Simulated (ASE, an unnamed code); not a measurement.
# How settings change the result for ThSb (Fm-3m) (64 atoms), part 2 of 2

One fixed geometry of ThSb (Fm-3m) (64 atoms) is solved on a ladder of settings. A setting counts as converged where the r.m.s. difference of forces stays under 1 % of the r.m.s. force.

unnamed code; Kohn-Sham DFT, PBE, norm-conserving pseudopotentials, plane waves.

The cell: 32 Th and 32 Sb. The Brillouin zone is sampled at Γ only, in a cell whose shortest periodic width is 13 Å. No spin–orbit coupling is included.

So far. Step 4 (Cutoff 870 eV): Forces differ from the reference by 0.22 meV/Å r.m.s., 0.061 % of their size, well within a tolerance of 1 %; the energy by +100 meV/atom. Step 5 (Dispersion D3(BJ)): Forces differ from the reference by 0.86 meV/Å r.m.s., 0.24 % of their size; the pressure by -2.6 GPa.

**6. Support functions medium**

With localised support functions most steps grow linearly with size, though the diagonalisation grows faster unless the density matrix is cut; this run measures error and cost at this size.

This step: Kohn-Sham DFT, PBE, norm-conserving pseudopotentials, localised support functions (medium) (unnamed code).

Input file input.yaml:

```yaml
crystal:
  lattice:
    - [12.636, 0.0, 0.0]
    - [0.0, 12.636, 0.0]
    - [0.0, 0.0, 12.636]
  atoms:
    [... the 64 atom lines of step 2 ...]
kpoints:
  mp_grid: { grid: [1, 1, 1] }
hamiltonian:
  xc: pbe
  pseudopotentials: { kind: nc, accuracy: standard }
scf:
  occupations: { method: fermi_dirac, width: 0.05 }
  eigensolver: { kind: { support_functions: { accuracy: medium } } }
  max_iter: 150
output:
  forces: true
  stress: true
```

Launch:

```
> dft run input.yaml --threads 4 --pin off --max-ram 15872MiB --backend cpu --events-out ev --progress --plain --runs-dir out
```

Numbers of over 12 decimals in the logs are rounded to 6 here.

The log of the run:

```text
Warning: scf.eigensolver.kind.support_functions: disabling space-group detection — the functions' gradient is summed over unrotated k-points, so no spatial operation reduces the k-mesh or symmetrises the density; time reversal is kept, so that k and −k are solved as one point where they differ and the mesh holds both, and exact exchange and, on two spinor components, a DFT+U term hold to it where the run has them: [...]
settings of this run that can trade accuracy for cost: scf.eigensolver.kind.support_functions [...]
Engine: dft, aarch64-unknown-linux-gnu
Pseudopotentials: kind: nc
Pseudopotential: Th, nc, valence charge 22, recommended cutoff 950 eV (normal), Th.nc.paw
Pseudopotential: Sb, nc, valence charge 15, recommended cutoff 1088.45545 eV (normal), Sb.nc.paw (PseudoDojo's, or run here from an input of PseudoDojo's; its table is named by hamiltonian.pseudopotentials.accuracy)
[... 5 lines on functional and potentials left out ...]
Error: memory limit exceeded: the `scf loop` phase needs 23.91 GiB against the 14.40 GiB that it is held to where no share of the host's memory is typed; largest carriers: support functions 20.94 GiB, density mixer 1.19 GiB, ion tables 0.52 GiB, unmodelled-tail allowance 0.36 GiB, iteration grids 0.27 GiB; [...]
```

Wall time 5.7 s (4 threads of Arm Neoverse V2, shared host); peak memory 0.6 GiB.

The run ended with an error.

The program's message: “Error: memory limit exceeded: the `scf loop` phase needs 23.91 GiB against the 14.40 GiB that it is held to where no share of the host's memory is typed; largest carriers: support functions 20.94 GiB, …”

**7. Support functions medium**

After the refusal for memory the run is tried again with basis.xc_grid typed, in the hope of saving memory. Against the reference, the basis becomes support functions and the exchange-correlation grid changes.

Edit input.yaml of step 6 so:

```diff
@@ -19 +19,3 @@
   stress: true
+basis:
+  xc_grid: 1
```

The log of the run:

```text
Warning: scf.eigensolver.kind.support_functions: disabling space-group detection — the functions' gradient is summed over unrotated k-points, so no spatial operation reduces the k-mesh or symmetrises the density; time reversal is kept, so that k and −k are solved as one point where they differ and the mesh holds both, and exact exchange and, on two spinor components, a DFT+U term hold to it where the run has them: [...]
Warning: support functions under the default level of basis.xc_grid: at basis.xc_grid: 1 exchange and correlation are summed on fewer points, where forces can miss the bounds of the functions' level; take no difference of energies between a run at 1 and one at another level, and run at basis.xc_grid: [...]
settings of this run that can trade accuracy for cost: scf.eigensolver.kind.support_functions [...]
Engine: dft, aarch64-unknown-linux-gnu
Pseudopotentials: kind: nc
Pseudopotential: Th, nc, valence charge 22, recommended cutoff 950 eV (normal), Th.nc.paw
Pseudopotential: Sb, nc, valence charge 15, recommended cutoff 1088.45545 eV (normal), Sb.nc.paw (PseudoDojo's, or run here from an input of PseudoDojo's; its table is named by hamiltonian.pseudopotentials.accuracy)
[... 5 lines on functional and potentials left out ...]
Error: memory limit exceeded: the `scf loop` phase needs 23.82 GiB against the 14.40 GiB that it is held to where no share of the host's memory is typed; largest carriers: support functions 20.94 GiB, density mixer 1.19 GiB, iteration grids 0.69 GiB, unmodelled-tail allowance 0.36 GiB, ion tables 0.16 GiB; [...]
```

It took 5.7 s on 4 threads; peak memory 0.6 GiB.

The run ended with an error.

The program's message: “Error: memory limit exceeded: the `scf loop` phase needs 23.82 GiB against the 14.40 GiB that it is held to where no share of the host's memory is typed; largest carriers: support functions 20.94 GiB, …”

**8. Cutoff 1360 eV**

A higher cutoff tests whether the basis of the reference is converged. It goes from 1088.46 to 1360 eV.

This step: Kohn-Sham DFT, PBE, norm-conserving pseudopotentials, plane waves (unnamed code).

input.yaml, the sections that differ from step 7:

```yaml
scf:
  occupations: { method: fermi_dirac, width: 0.05 }
output:
  forces: true
  stress: true
  eigenvalues: true
basis:
  ecutwfc: "1360 eV"
# crystal, kpoints, hamiltonian: as in step 7
```

The log of the run:

```text
[...]
Crystal: 64 atoms, lattice volume = 2017.571 Å³
Basis set: ecut = 1360 eV, 229423 PW (Γ), exchange–correlation on 320×320×320 points (8 copies of the dense FFT grid, shifted against one another)
Bands: 711, of which v1, the nominal top of the filled ones, is band 592 counted from 1 (591 counted from 0)
Symmetry: 1 space group operations
[...]
k-points: 1
[...]
SCF iter   1: F=—  HF=-230301.470650 eV  |F-HF|=—  |Δ(HF+E_count)|=         —  Δρ=4.82e-2  dr2=7.35e1  ethr=3.10e-3  ⟨swp⟩=16.0  Hψ=2498  notcnv=0
[...]
SCF iter  15: F=—  HF=-230280.506118 eV  |F-HF|=—  |Δ(HF+E_count)|=   4.71e-8  Δρ=1.50e-6  dr2=2.44e-7  ethr=8.53e-11  ⟨swp⟩=8.0  Hψ=1464  notcnv=0  defer=4
SCF iter  16: F=-230280.506118 eV  HF=-230280.506118 eV  |F-HF|=3.73e-8  |Δ(HF+E_count)|=   3.19e-8  Δρ=6.97e-7  dr2=4.18e-8  ethr=8.45e-12  ⟨swp⟩=192.0  Hψ=14928  notcnv=0
SCF 1 converged in 16 iterations: F = -230280.506118 eV  dr2 = 4.18e-8
SCF converged after 16 iterations
Free energy (F): -230280.506118 eV
[...]
Internal energy: -230279.665433 eV  (E = F + TS)
E sigma→0 (E₀):  -230280.085776 eV
Entropy (-TS):   -0.840684 eV (-13.136 meV/atom)
Fermi energy:    15.350848 eV
[...]
Σ components = -230280.506118   (vs F -230280.506118, Δ=0.00e0)
--- Forces (eV/Å), atoms counted from 1 ---
  atom   1  Th    -0.52789647    -0.10886497    -0.05559304
  atom   2  Th    -0.47096434     0.00150271     0.35714009
  atom   3  Th    -0.18614599     0.16520147    -0.79976444
  atom   4  Th    -0.08347085     0.21268981     0.23841159
[...]
atom  64  Sb     0.00675697    -0.30671797    -0.18010014
  max |Σ_I F_I| component: 1.26e-5 eV/Å
--- Stress (GPa, compression-positive) ---
        2.544806      -0.003229       0.003649
       -0.003229       2.528412       0.006109
        0.003649       0.006109       2.558884
  P = ⅓ Tr σ = 2.5440 GPa (25.440 kbar)
--- Band table (eV) ---
[...]
```

Run time: 22 min. Hardware: 4 threads; peak memory 13 GiB.

The program notes that it cut back its work space to fit the memory limit.

Forces differ from the reference by 0.029 meV/Å r.m.s., 0.0081 % of their size, well within a tolerance of 1 %; the energy by -0.64 meV/atom. It took 22 min and 16 cycles; the reference's time can't be set against it, since the two runs asked for unlike analyses.

Runs without a result: support functions medium (refused); support functions medium (refused).

**9. Cost against change**

Each row is set against the plane-wave reference (Kohn-Sham DFT, PBE, norm-conserving pseudopotentials, plane waves; r.m.s. force component 0.354 eV/Å). Energies are set beside the reference only for runs with its functional, potentials and electron count. The program adds a Pulay correction for the finite basis to its stress, so pressure follows the cutoff otherwise than in a code without one. Times are for 4 threads of Arm Neoverse V2, shared host. The reference's time includes the DOS and grids, which some other runs skip.

```csv
run,"Δ force, r.m.s. (meV/Å)",share of r.m.s. force (%),Δ energy (meV/atom),Δ pressure (GPa),cycles,time,host memory (GiB)
reference,-,-,-,-,16,9.5 min,11
cutoff 652 eV,12.8,3.61,3090,-0.141,12,2.2 min,5.5
cutoff 870 eV,0.217,0.0613,99.5,-0.0112,16,4.1 min,8.1
dispersion D3(BJ),0.856,0.242,-,-2.60,16,5.6 min,11
cutoff 1360 eV,0.029,0.0081,-0.640,-1.0e-4,16,22 min,13
```

**10. The reference in detail**

The comparisons rest on this run, so its electronic structure is set out here.

Length of the force by element:

```
element  coordination  atoms  mean length of the force (eV/Å)  spread   least  most
     Sb           all     32                            0.539   0.300  0.0695  1.24
     Th           all     32                            0.553   0.254   0.215  1.27
```

Löwdin charges by element (they lack the spilled electrons, 0.023 e an atom on average):

```csv
element,coordination,atoms,mean charge (e),spread,least,most
Sb,all,32,-0.0531,0.0179,-0.0877,-0.0041
Th,all,32,0.0997,0.0161,0.0698,0.130
```

Density of states as counts of states in windows of 1 eV (from the Fermi level), total and the larger projections:

```csv
from (eV),to (eV),total,Th d,Th f,Sb p,Sb s,Th s
-14,-12,0.0,0.0,0.0,0.0,0.0,0.0
-12,-11,0.8,0.0,0.0,0.0,0.4,0.4
-11,-10,18.6,3.5,0.1,0.1,10.7,3.7
-10,-9,41.9,6.8,0.7,0.2,29.9,2.1
-9,-8,2.7,0.0,0.1,0.0,2.4,0.0
-8,-6,0.0,0.0,0.0,0.0,0.0,0.0
-6,-5,8.2,2.3,0.0,4.0,0.0,1.9
-5,-4,33.3,8.7,0.9,17.3,0.4,5.7
-4,-3,65.1,26.8,1.5,34.0,0.1,1.9
-3,-2,69.0,22.8,4.3,38.2,0.0,0.0
-2,-1,34.3,12.5,6.2,14.6,0.0,0.0
-1,0,15.7,8.8,5.4,1.0,0.0,0.0
```

Between -26 and -14 eV lie 192 more states.

The stored curve holds about 482 of the 1184 electrons; the rest, give or take the few that broadening carries across the Fermi level, lie in deeper levels below its range.

The levels nearest the highest filled one (over half full), pooled over k-points and spins:

| level less the highest filled one (eV) | occupation |
| --- | --- |
| -1.10 | 2 |
| -1.09 | 2 |
| -1.07 | 2 |
| -0.0085 | 2 |
| -0.0064 | 2 |
| 0 | 2 |
| 0.472 | 0.958 |
| 0.483 | 0.85 |
| 0.484 | 0.834 |
| 0.491 | 0.772 |
| 0.504 | 0.655 |
| 0.508 | 0.617 |

Valence density in the ac plane at fractional y = 0.000, with atoms of Th and Sb within 0.2 Å of it. It is the smooth field of the valence electrons, not physical close to the nuclei.

Ten even steps from '0' (0.1 e/Å³) to '9' (7.8 e/Å³), each cell a mean:
```
882000048840000149872000028861000149
210000001100000002210000001100000002
000000000000000000000000000000000000
000000000000000000000000000000000000
310000025631000014520000014631000013
671000168493000058581000169593000158
840000149872000028851000049882000048
100000002210000000100000001210000001
000000000000000000000000000000000000
000000000000000000000000000000000000
531000002210000013421000013420000014
593000049771000159693000058581000168
882000039771000149793000038851000159
210000001210000012320000001100000012
000000000000000000000000000000000000
000000000000000000000000000000000000
320000025641000013310000025531000002
582000168393000158671000178592000039
771000049872000048851000159872000028
110000001210000001100000012210000001
000000000000000000000000000000000000
000000000000000000000000000000000000
531000013310000025631000013420000014
493000167861000168493000049582000169
```
Columns run along a (12.6 Å), rows up along c (12.6 Å). Atoms in or near the plane, at fractional coordinates: Th at (0.00, 0.00), Th at (0.25, 0.25), Sb at (0.24, 0.00), Sb at (0.00, 0.25), Th at (0.00, 0.50), Th at (0.25, 0.75), Sb at (0.25, 0.49), Sb at (0.99, 0.75), Th at (0.50, 0.00), Th at (0.75, 0.25), Sb at (0.75, 0.00), Sb at (0.49, 0.25), Th at (0.50, 0.49), Th at (0.75, 0.75) and more.

Electrostatic potential energy in the ac plane at fractional y = 0.000, with atoms of Th and Sb within 0.2 Å of it. With pseudopotentials it is smooth inside the atoms' cores, unlike the true potential.

Ten even steps from '0' (-112 eV) to '9' (23 eV), each cell a mean:
```
315899889988998731316899879987898731
568899987789999876578999988788999876
889999999999999998899999999999999998
899999988888999998889999988888999998
778999863247899877878999863247899877
987898713704899889997898722704888789
987998731315899879987898740315899879
789999876578999988889999876678899987
999999998899999999999999998899999999
889999999999999988889999998899999988
257899987778999875457899877878999863
704899879987898731604889889997898713
315899879987898731405899879987998731
568899987778999875567899988789999876
889999999999999998889999999999999998
899999988788999998899999988889999999
778999862247899877778999863257899987
997898723804888789987998614705899879
987898741315899879987998731216899879
788999876678999987789999876678999987
999999998899999999999999998899999999
888999999999999988888999998899999988
247899877778999863247899887878999863
704888789987998713704899879997898723
```
Columns run along a (12.6 Å; values clipped at the 3rd and 97th percentile), rows up along c (12.6 Å). Atoms in or near the plane, at fractional coordinates: Th at (0.00, 0.00), Th at (0.25, 0.25), Sb at (0.24, 0.00), Sb at (0.00, 0.25), Th at (0.00, 0.50), Th at (0.25, 0.75), Sb at (0.25, 0.49), Sb at (0.99, 0.75), Th at (0.50, 0.00), Th at (0.75, 0.25), Sb at (0.75, 0.00), Sb at (0.49, 0.25), Th at (0.50, 0.49), Th at (0.75, 0.75) and more.

Mean Löwdin charges: Sb -0.05, Th +0.10 e. Charges this small depend on the projection, at times even in sign.

**11. Structure statistics**

These statistics describe the geometry on which the runs were made.

Density 9.32 g/cm³, 31.52 Å³ an atom.

g(r), total and by pair (bins of 0.2 Å):

```
r (Å)  total  Sb-Sb  Sb-Th  Th-Th
 2.90   0.04   0.00   0.09   0.00
 3.10   6.10   0.00  12.16   0.00
 3.30   1.42   0.00   2.84   0.00
 3.50   0.00   0.00   0.00   0.00
 3.70   0.00   0.00   0.00   0.00
 3.90   0.00   0.00   0.00   0.00
 4.10   0.00   0.00   0.00   0.00
 4.30   0.82   1.64   0.00   1.65
 4.50   6.65  13.29   0.00  13.29
 4.70   0.07   0.15   0.00   0.15
 4.90   0.00   0.00   0.00   0.00
 5.10   0.00   0.00   0.00   0.00
 5.30   0.30   0.00   0.60   0.00
 5.50   3.02   0.00   6.05   0.00
 5.70   0.02   0.00   0.05   0.00
 5.90   0.00   0.00   0.00   0.00
 6.10   0.04   0.00   0.00   0.16
 6.30   1.71   3.50   0.00   3.34
 6.50   0.13   0.27   0.00   0.27
 6.70   0.00   0.00   0.00   0.00
 6.90   0.74   0.00   1.49   0.00
 7.10   5.24   0.00  10.48   0.00
 7.30   0.05   0.00   0.10   0.00
 7.50   0.01   0.00   0.00   0.03
 7.70   4.40   8.82   0.00   8.78
 7.90   0.62   1.25   0.00   1.25
```

Bonds by pair of elements; cutoffs follow the first minimum of g(r), held within bounds set by covalent radii, and pairs that aren't listed don't count as bonded:

```
pair A-B  cutoff (Å)  bonds  mean length (Å)  spread (Å)  shortest (Å)  B about A  A about B
   Sb-Th        4.04    192             3.16       0.057          2.99          6          6
```

How many atoms have how many bonded neighbours:

| element | mean | 6 |
| --- | --- | --- |
| Sb | 6 | 32 |
| Th | 6 | 32 |

For some of the pairs, g(r) has its first main peak near 4.47 Å (Sb-Sb), 3.16 Å (Sb-Th) and 4.47 Å (Th-Th). By these cutoffs all Sb atoms have 6 and all Th atoms have 6 bonded neighbours.

The surroundings of Th41, which bears the longest force, nearest first, numbered as they follow in the input and with coordinates relative to it.

```
atom      x      y      z  distance (Å)  bonds  Löwdin charge (e)     Fx     Fy  Fz (eV/Å)
Th41   0.00   0.00   0.00          0.00      6               0.07  -0.45  -1.07       0.51
Sb46   0.03   2.99   0.00          2.99      6              -0.03  -0.23   1.05       0.61
Sb45   3.09  -0.09   0.10          3.09      6              -0.06   0.42   0.10      -0.06
Sb39  -0.10  -0.10  -3.10          3.10      6               0.00   0.48   0.15      -0.19
Sb13  -3.20  -0.10  -0.03          3.21      6              -0.04   0.12   0.26       0.95
Sb62   0.01  -3.25   0.06          3.25      6              -0.03   0.09   0.18       0.44
Sb47  -0.05  -0.07   3.28          3.28      6              -0.06   0.15  -0.53      -0.50
Th34  -0.03   3.05  -3.10          4.35      6               0.10  -0.08   0.13      -0.19
```

The column of bonds counts only the pairs Sb-Th within 4.04 Å; other neighbours, such as metal atoms beside each other in a compound, aren't counted, and periodic images can show an atom twice.

**12. Summary of results**

- free energy per atom: -3598.1323 eV/atom
- density: 9.318 g/cm³
- pressure: 2.544 GPa
- r.m.s. force component: 0.3536 eV/Å
- wall time of the 5 DFT runs: 43 min

In words: Tightening the reference moves its forces by 0.0081 % with a cutoff of 1360 eV, within the tolerance. No finished run tests a denser k-mesh on its own, so convergence there is open, and in a cell without a clear gap sampling can be the largest error. Of the other numerical variants, cutoff 870 eV (0.061 %) stays within 1 % of the reference; cutoff 652 eV (3.6 %) lies over 1 %. The change to dispersion D3(BJ) moves the forces by 0.86 meV/Å r.m.s. (0.24 %).

Levels near the Fermi energy are neither full nor empty under the smearing, so no gap is quoted. By these cutoffs all Sb atoms have 6 and all Th atoms have 6 bonded neighbours.

**Limits.** The geometry starts from published positions, was displaced at random and isn't relaxed at this level: its force components are 0.35 eV/Å r.m.s. The pressure of 2.5 GPa belongs to a cell and atoms that aren't relaxed at this level.

[Logs are printed without paths, hosts, clocks, repeated set-up lines and the standing remarks that a program may print on its own settings, such as how far it seeks lower states.]

[Hosts, paths, dates, database ids (printed as entryN), source tags and the programs' standing remarks are cut or masked in the printed files.]
